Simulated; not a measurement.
# Optical spectrum of TePb, level by level

Aim: to see which settings the spectrum of TePb depends on, and what each costs.

Program: an electronic-structure code. Level of theory: DFT, PBE, plane-wave PAW, default files, scalar-relativistic, independent-particle optical response without local fields. Results are calculated unless marked as measured.

In doubt: masses and optical values from hybrid runs of this build are listed as unsure, which bears on optical spectra.

## Step 1: The starting structure

It takes space group Fm-3m (No. 225, cubic). The conventional cell has a = 6.462 Å, b = 6.462 Å, c = 6.462 Å, α = 90.00°, β = 90.00°, γ = 90.00°. Pb has 6 Te at 3.23 Å nearest. Te has 6 Pb at 3.23 Å nearest. Farther neighbours and most contacts between anions are not listed.

## Step 2: Spectrum

With the density converged, the vertical transitions are summed over the zone.

File input.yaml:

```yaml
crystal:
  lattice:
    - [0.0, 3.231, 3.231]
    - [3.231, 0.0, 3.231]
    - [3.231, 3.231, 0.0]
  atoms:
    - { symbol: Pb, position: [0.0, 0.0, 0.0] }
    - { symbol: Te, position: [0.5, 0.5, 0.5] }
kpoints:
  mp_grid: { grid: [6, 6, 6] }
scf:
  occupations: { method: fixed }
hamiltonian:
  xc: pbe
  pseudopotentials: { kind: paw }
output:
  optics:
    e_range: [0, 20]
    de: 0.05
    sigma: 0.1
    nscf_kmesh: { grid: [8, 8, 8] }
    bands: { spectra_wanted_up_to: 20 }
```

Run with:

```sh
dft run input.yaml --threads 4 --pin off --max-ram 8192MiB --backend cpu --events-out ev --progress --plain --runs-dir out
```

Numbers of over 12 decimals in the logs are rounded to 6 here.

The program printed:

```text
[...]
Crystal: 2 atoms, lattice volume = 67.459 Å³
Basis set: ecut = 420 eV, 1363 PW (Γ)
Bands: 19, of which v1, the nominal top of the filled ones, is band 15 counted from 1 (14 counted from 0)
[...]
Space group: Fm-3m (ITA 225), of the structure as read, at distance tolerance 4.1e-5 Å
k-points: 16 of 216
[...]
preconditioner: auto → none  [insulator: Δε(μ)=0.728 eV  Ē_g=14.736 eV  n_scr=14 (ndim 8)  ℏωp=20.2 eV  f_vac=0.014  ε∞_Penn≈2.9]
[...]
SCF 1 converged in 9 iterations: F = -18887.165171 eV  dr2 = 2.89e-13
[...]
SCF converged after 9 iterations
Free energy (F): -18887.165171 eV
[...]
Fermi energy:    8.705625 eV
[...]
(head of the table of spectra)
# eps_inf(xx yy zz) = 29.305299 29.305299 29.305299
# eps_inf_bands = all
# eps_inf_summed_bands(xx yy zz) = 29.236620 29.236620 29.236620
# eps_inf_completed(xx yy zz) = 29.305299 29.305299 29.305299
# k_sum = mesh_cells
# eps2_relative_error = 0.0011
# eps_inf_relative_error = 0.0037
# f_sum_n_eff(xx yy zz) = 24.407781 24.407781 24.407781 of n_electrons = 30.000000
# f_sum_n_eff_momentum_only(xx yy zz) = 12.679852 12.679852 12.679852
# n_bands = 49
# n_bands_set_by = photon_energy
# valid_up_to_ev = 28.785481
# evaluated_top_ev = 68.100000
# all_electron_strengths = true
# band_completion = completed
# lanczos_steps = 7
# wanted_up_to_ev = 20.000000
# change_inside_cells = 0.0007 (estimated)
```

Run time: 24 s. Hardware: 4 threads of Arm Neoverse V2, shared host; peak memory 0.79 GiB.

This step gave:

| Property | Result |
| --- | --- |
| electronic dielectric constant ε∞, mean over x, y and z (by symmetry where fewer were run) | 29.31 |
| absorption onset, first axis (α over 10⁴ cm⁻¹, or the direct gap if that lies higher) | 0.9640 eV |
| main peak of Im epsilon, first axis | 1.908 eV |
| centre of weight of the strongest loss peak in the window | 14.36 eV |
| photocurrent from vertical transitions in a film 500 nm thick on a perfect mirror (two passes), AM1.5G, no front reflection, all carriers collected | 51.02 mA/cm² |
| least direct gap on the mesh | 0.7302 eV |
| bands summed | 49 |
| spectra valid up to | 28.79 eV |
| program's estimate of the k-sum error in Im epsilon | 0.11 % |
| electrons in the f-sum | 24.41 |

The Im ε, any direction has structure finer than the step of the table below, so its rows give means over 1 eV, whole bins alone (the curve runs from 0 to 20 eV). Peaks (eV: height): 1.9: 99.1.

Table of Im ε, any direction by photon energy; means over each step:

photon energy (eV), Im ε, any direction and a bar:
```
        1        5.1 ##
        2       61.8 ##############################
        3       13.7 #######
        4        3.6 ##
        5        2.1 #
        6        4.0 ##
        7        4.8 ##
        8        2.2 #
        9        1.7 #
       10        1.6 #
       11        0.9 
       12        0.7 
       13        0.5 
       14        0.4 
       15        0.3 
       16        0.3 
       17        0.2 
       18        0.4 
       19        0.4
```

## Step 3: Base functional on a coarse mesh, 6×6×6

A hybrid is affordable only on a coarse mesh and without interpolation, so the base functional is run as a yardstick in that way too.

input.yaml, the sections that differ from step 2:

```yaml
kpoints:
  mp_grid: { grid: [5, 5, 5] }
scf:
  occupations: { method: fixed }
  n_extra_bands: 12
output:
  optics:
    e_range: [0, 15]
    de: 0.05
    sigma: 0.2
    nscf_kmesh: { grid: [6, 6, 6] }
    kdotp_interpolation: "off"
    bands: scf
# crystal, hamiltonian: as in step 2
```

The program printed:

```text
[...]
Crystal: 2 atoms, lattice volume = 67.459 Å³
Basis set: ecut = 420 eV, 1363 PW (Γ)
Bands: 27, of which v1, the nominal top of the filled ones, is band 15 counted from 1 (14 counted from 0)
[...]
k-points: 10 of 125
[...]
SCF 1 converged in 9 iterations: F = -18887.165837 eV  dr2 = 1.90e-13
[...]
SCF converged after 9 iterations
Free energy (F): -18887.165837 eV
[...]
Fermi energy:    8.539288 eV
[...]
(head of the table of spectra)
# eps_inf(xx yy zz) = 30.732443 30.732443 30.732443
# eps_inf_bands = summed_by_request
# eps_inf_summed_bands(xx yy zz) = 30.732443 30.732443 30.732443
# k_sum = mesh_points (output.optics.kdotp_interpolation: off)
# eps_inf_relative_error = 0.1132
# f_sum_n_eff(xx yy zz) = 13.496560 13.496560 13.496560 of n_electrons = 30.000000
# f_sum_n_eff_momentum_only(xx yy zz) = 9.465894 9.465894 9.465894
# n_bands = 27
# valid_up_to_ev = 12.799427
# loss_band_truncation_warned_of = loss_summed_bands_xx loss_summed_bands_yy loss_summed_bands_zz
# evaluated_top_ev = 55.350000
# all_electron_strengths = true
```

Run time: 1.5 s. Hardware: 4 threads; peak memory 0.38 GiB; 4.1 s of CPU time.

Numbers from this step:

```
electronic dielectric constant ε∞, mean over x, y and z (by symmetry where fewer were run) : 30.73
least direct gap on the mesh                                                               : 0.7305 eV
bands summed                                                                               : 27
spectra valid up to                                                                        : 12.80 eV
electrons in the f-sum                                                                     : 13.50
```

The sum runs over mesh points 0.28 Å⁻¹ apart with no interpolation, so peaks are partly noise of the mesh and static values carry its error.

The runs together. Im ε against photon energy; read off at these points:

```csv
photon energy (eV),base run,"base functional on a coarse mesh, 6×6×6"
0.00,0,0
0.50,0,0.963
1.00,1.64,4.56
1.50,26.3,17.7
1.90,99.1,87.8
2.00,91.8,95.5
2.50,29.2,30.9
3.00,11.9,9.25
3.50,5.94,5.14
4.00,3.40,4.95
4.50,2.26,2.10
5.00,1.73,1.36
5.50,3.04,4.31
6.00,4.58,3.61
6.50,5.17,4.03
7.00,5.04,4.29
7.50,3.14,4.66
8.00,2.11,1.71
8.50,1.78,1.24
9.00,1.64,1.15
9.50,1.84,2.51
10.00,1.53,1.73
10.50,1.15,1.19
11.00,0.949,0.638
11.50,0.764,0.811
12.00,0.716,0.961
12.50,0.628,0.522
13.00,0.541,-
13.50,0.469,-
14.00,0.387,-
14.50,0.329,-
15.00,0.346,-
15.50,0.313,-
16.00,0.258,-
16.50,0.205,-
17.00,0.211,-
17.50,0.154,-
18.00,0.429,-
18.50,0.604,-
19.00,0.433,-
19.50,0.386,-
20.00,0.369,-
```

ε∞ goes from 29.3 to 30.7 and the least direct gap stays at 0.730 eV, in 6.1 % of the base run's time. The lines are 0.2 eV wide here and 0.1 eV there, which moves peaks by itself. This run lacks the estimate for the higher bands; the summed bands alone gave 29.2 in the other.

## Step 4: Hybrid HSE06

With a share of exact exchange the empty bands move up; the electron-hole attraction is still left out at this level.

This step: DFT, HSE06, plane-wave PAW, default files, scalar-relativistic, independent-particle optical response without local fields.

Edit input.yaml of step 3 so:

```diff
@@ -14,3 +14,3 @@
 hamiltonian:
-  xc: pbe
+  xc: hse06
   pseudopotentials: { kind: paw }
@@ -22,3 +22,2 @@
     nscf_kmesh: { grid: [6, 6, 6] }
-    kdotp_interpolation: "off"
     bands: scf
```

The program printed:

```text
[...]
Crystal: 2 atoms, lattice volume = 67.459 Å³
Basis set: ecut = 420 eV, 1363 PW (Γ)
Bands: 27, of which v1, the nominal top of the filled ones, is band 15 counted from 1 (14 counted from 0)
[...]
k-points: 10 of 125
[...]
SCF 4 converged in 4 iterations: F = -18895.297031 eV  dr2 = 2.93e-13
[...]
Free energy (F): -18895.297031 eV
[...]
Fermi energy:    8.279989 eV
[...]
(head of the table of spectra)
# eps_inf(xx yy zz) = 21.249667 21.249667 21.249667
# eps_inf_bands = summed_by_request
# eps_inf_summed_bands(xx yy zz) = 21.249667 21.249667 21.249667
# k_sum = mesh_points (a hybrid's exchange is known at the k-points alone)
# f_sum_n_eff(xx yy zz) = 14.895766 14.895766 14.895766 of n_electrons = 30.000000
# f_sum_n_eff_momentum_only(xx yy zz) = 8.470868 8.470868 8.470868
# n_bands = 27
# valid_up_to_ev = 8.460633
[...]
# evaluated_top_ev = 59.050000
# all_electron_strengths = true
```

Run time: 6.1 min. Hardware: 4 threads; peak memory 1.5 GiB; 23 min of CPU time.

Numbers from this step:

- electronic dielectric constant ε∞, mean over x, y and z (by symmetry where fewer were run): 21.25
- least direct gap on the mesh: 1.113 eV
- spectra valid up to: 8.461 eV
- electrons in the f-sum: 14.90

The sum runs over mesh points 0.28 Å⁻¹ apart with no interpolation, so peaks are partly noise of the mesh and static values carry its error.

The runs together. Im ε against photon energy; read off at these points:

```
photon energy (eV)  yardstick  hybrid HSE06
              0.00          0             0
              0.25     0.0113             0
              0.50      0.963        1.6e-4
              0.75       3.63        0.0730
              1.00       4.56          1.44
              1.25       24.5          1.86
              1.50       17.7          13.2
              1.75       50.6          12.5
              2.00       95.5          5.40
              2.25       62.4          40.6
              2.50       30.9          90.3
              2.75       15.6          43.5
              3.00       9.25          23.2
              3.25       8.31          21.9
              3.50       5.14          9.39
              3.75       4.58          10.3
              4.00       4.95          7.24
              4.25       3.37          3.93
              4.50       2.10          3.78
              4.75       1.96          5.41
              5.00       1.36          2.99
              5.25       2.37          2.60
              5.50       4.31          1.64
              5.75       1.41          1.66
              6.00       3.61          2.73
              6.25       6.11          4.50
              6.50       4.03          1.59
              6.75       5.44          3.15
              7.00       4.29          5.62
              7.25       4.36          4.44
              7.50       4.66          4.97
              7.75       3.36          4.06
              8.00       1.71          4.16
              8.25       1.03          4.24
              8.50       1.24             -
              8.75       2.41             -
              9.00       1.15             -
              9.25       1.36             -
              9.50       2.51             -
              9.75       1.81             -
             10.00       1.73             -
             10.25       1.46             -
             10.50       1.19             -
             10.75      0.890             -
             11.00      0.638             -
             11.25      0.861             -
             11.50      0.811             -
             11.75      0.593             -
             12.00      0.961             -
             12.25      0.771             -
             12.50      0.522             -
             12.75      0.526             -
```

Against “base functional on a coarse mesh, 6×6×6”: ε∞ goes from 30.7 to 21.2 and the least direct gap goes from 0.730 to 1.11 eV, at 250 times that run's time.

## Step 5: Functional r2SCAN

The geometry of step 2 again, with the functional and the cutoff changed.

Total energies of two functionals don't compare. The cutoff isn't typed and follows the default for these files.

One rung up from the GGA: a meta-GGA.

This step: DFT, r2SCAN, plane-wave PAW, default files, scalar-relativistic, independent-particle optical response without local fields.

File input.yaml:

```yaml
crystal:
  lattice:
    - [0.0, 3.231, 3.231]
    - [3.231, 0.0, 3.231]
    - [3.231, 3.231, 0.0]
  atoms:
    - { symbol: Pb, position: [0.0, 0.0, 0.0] }
    - { symbol: Te, position: [0.5, 0.5, 0.5] }
kpoints:
  mp_grid: { grid: [6, 6, 6] }
scf:
  occupations: { method: fixed }
hamiltonian:
  xc: r2scan
  pseudopotentials: { kind: paw }
output:
  optics:
    e_range: [0, 20]
    de: 0.05
    sigma: 0.1
    nscf_kmesh: { grid: [8, 8, 8] }
    bands: { spectra_wanted_up_to: 20 }
```

The program printed:

```text
[...]
Crystal: 2 atoms, lattice volume = 67.459 Å³
Basis set: ecut = 500 eV, 1687 PW (Γ), exchange–correlation on 144×144×144 points (64 copies of the dense FFT grid, shifted against one another)
Bands: 19, of which v1, the nominal top of the filled ones, is band 15 counted from 1 (14 counted from 0)
[...]
k-points: 16 of 216
[...]
SCF 1 converged in 9 iterations: F = -18916.676124 eV  dr2 = 5.55e-13
[...]
SCF converged after 9 iterations
Free energy (F): -18916.676124 eV
[...]
Fermi energy:    8.595177 eV
[...]
(head of the table of spectra)
# eps_inf(xx yy zz) = 23.429468 23.429468 23.429468
# eps_inf_bands = all
# eps_inf_summed_bands(xx yy zz) = 23.368430 23.368430 23.368430
# eps_inf_completed(xx yy zz) = 23.429468 23.429468 23.429468
# k_sum = mesh_cells
# eps2_relative_error = 0.0009
# eps_inf_relative_error = 0.0037
# f_sum_n_eff(xx yy zz) = 26.093489 26.093489 26.093489 of n_electrons = 30.000000
# f_sum_n_eff_momentum_only(xx yy zz) = 12.220310 12.220310 12.220310
# n_bands = 50
# n_bands_set_by = photon_energy
# valid_up_to_ev = 31.498927
# evaluated_top_ev = 70.500000
# all_electron_strengths = true
# band_completion = completed
# lanczos_steps = 7
# wanted_up_to_ev = 20.000000
# change_inside_cells = 0.0005 (estimated)
```

The job ended after 31 s (4 threads; peak memory 0.99 GiB).

Read-outs, printed or worked out from the files:

```
electronic dielectric constant ε∞, mean over x, y and z (by symmetry where fewer were run)                                                          : 23.43
absorption onset, first axis (α over 10⁴ cm⁻¹, or the direct gap if that lies higher)                                                               : 1.234 eV
main peak of Im epsilon, first axis                                                                                                                 : 2.207 eV
centre of weight of the strongest loss peak in the window                                                                                           : 14.91 eV
photocurrent from vertical transitions in a film 500 nm thick on a perfect mirror (two passes), AM1.5G, no front reflection, all carriers collected : 40.52 mA/cm²
least direct gap on the mesh                                                                                                                        : 1.017 eV
bands summed                                                                                                                                        : 50
spectra valid up to                                                                                                                                 : 31.50 eV
program's estimate of the k-sum error in Im epsilon                                                                                                 : 0.09 %
electrons in the f-sum                                                                                                                              : 26.09
```

The Im ε has structure finer than the step of the table below, so its rows give means over 0.5 eV, whole bins alone (the curve runs from 0 to 20 eV). Peaks (eV: height): base run 1.90: 99.1; functional r2SCAN 2.20: 77.6.

The runs together. Im ε against photon energy; means over each step:

```csv
photon energy (eV),base run,functional r2SCAN
0.5,0.0200,0
1.0,2.31,0.224
1.5,31.4,8.85
2.0,81.0,54.6
2.5,30.7,50.9
3.0,12.3,19.8
3.5,6.07,9.15
4.0,3.46,4.97
4.5,2.28,3.06
5.0,1.79,2.09
5.5,2.81,1.85
6.0,4.43,2.83
6.5,4.90,4.19
7.0,4.94,4.70
7.5,3.21,4.57
8.0,2.15,3.06
8.5,1.78,2.13
9.0,1.66,1.78
9.5,1.87,1.67
10.0,1.55,1.89
10.5,1.16,1.54
11.0,0.945,1.18
11.5,0.771,0.973
12.0,0.703,0.794
12.5,0.626,0.709
13.0,0.544,0.633
13.5,0.471,0.564
14.0,0.386,0.485
14.5,0.331,0.420
15.0,0.343,0.327
15.5,0.315,0.332
16.0,0.263,0.326
16.5,0.203,0.297
17.0,0.197,0.218
17.5,0.162,0.188
18.0,0.438,0.182
18.5,0.599,0.163
19.0,0.435,0.544
19.5,0.388,0.548
```

ε∞ goes from 29.3 to 23.4, the least direct gap goes from 0.730 to 1.02 eV, the onset goes from 0.964 to 1.23 eV and the main peak goes from 1.91 to 2.21 eV, at 1.3 times the base run's time.

## Step 6: Functional LDA

Another local or semilocal functional on the same cell shows how much of the result is the choice of functional.

This step: DFT, LDA, plane-wave PAW, default files, scalar-relativistic, independent-particle optical response without local fields.

Edit input.yaml of step 5 so:

```diff
@@ -13,3 +13,3 @@
 hamiltonian:
-  xc: r2scan
+  xc: lda
   pseudopotentials: { kind: paw }
```

The program printed:

```text
[...]
Crystal: 2 atoms, lattice volume = 67.459 Å³
Basis set: ecut = 420 eV, 1363 PW (Γ)
Bands: 19, of which v1, the nominal top of the filled ones, is band 15 counted from 1 (14 counted from 0)
[...]
k-points: 16 of 216
[...]
SCF 1 converged in 8 iterations: F = -18430.256212 eV  dr2 = 8.49e-12
[...]
SCF converged after 8 iterations
Free energy (F): -18430.256212 eV
[...]
Fermi energy:    8.340618 eV
[...]
(head of the table of spectra)
# eps_inf(xx yy zz) = 32.051964 32.051964 32.051964
# eps_inf_bands = all
# eps_inf_summed_bands(xx yy zz) = 31.983289 31.983289 31.983289
# eps_inf_completed(xx yy zz) = 32.051964 32.051964 32.051964
# k_sum = mesh_cells
# eps2_relative_error = 0.0012
# eps_inf_relative_error = 0.0037
# f_sum_n_eff(xx yy zz) = 24.502231 24.502231 24.502231 of n_electrons = 30.000000
# f_sum_n_eff_momentum_only(xx yy zz) = 12.699429 12.699429 12.699429
# n_bands = 49
# n_bands_set_by = photon_energy
# valid_up_to_ev = 28.768245
# evaluated_top_ev = 67.950000
# all_electron_strengths = true
# band_completion = completed
# lanczos_steps = 7
# wanted_up_to_ev = 20.000000
# change_inside_cells = 0.0006 (estimated)
```

It took 24 s on 4 threads; peak memory 0.78 GiB.

This step gave:

- electronic dielectric constant ε∞, mean over x, y and z (by symmetry where fewer were run): 32.05
- absorption onset, first axis (α over 10⁴ cm⁻¹, or the direct gap if that lies higher): 0.8865 eV
- main peak of Im epsilon, first axis: 1.815 eV
- centre of weight of the strongest loss peak in the window: 14.30 eV
- photocurrent from vertical transitions in a film 500 nm thick on a perfect mirror (two passes), AM1.5G, no front reflection, all carriers collected: 53.95 mA/cm²
- least direct gap on the mesh: 0.6505 eV
- bands summed: 49
- spectra valid up to: 28.77 eV
- program's estimate of the k-sum error in Im epsilon: 0.12 %
- electrons in the f-sum: 24.50

(Continued in part 2 of 2.)

[Logs are printed without paths, hosts, clocks, repeated set-up lines and the standing remarks that a program may print on its own settings, such as how far it seeks lower states.]

[Hosts, paths, dates, database ids (printed as entryN), source tags and the programs' standing remarks are cut or masked in the printed files.]
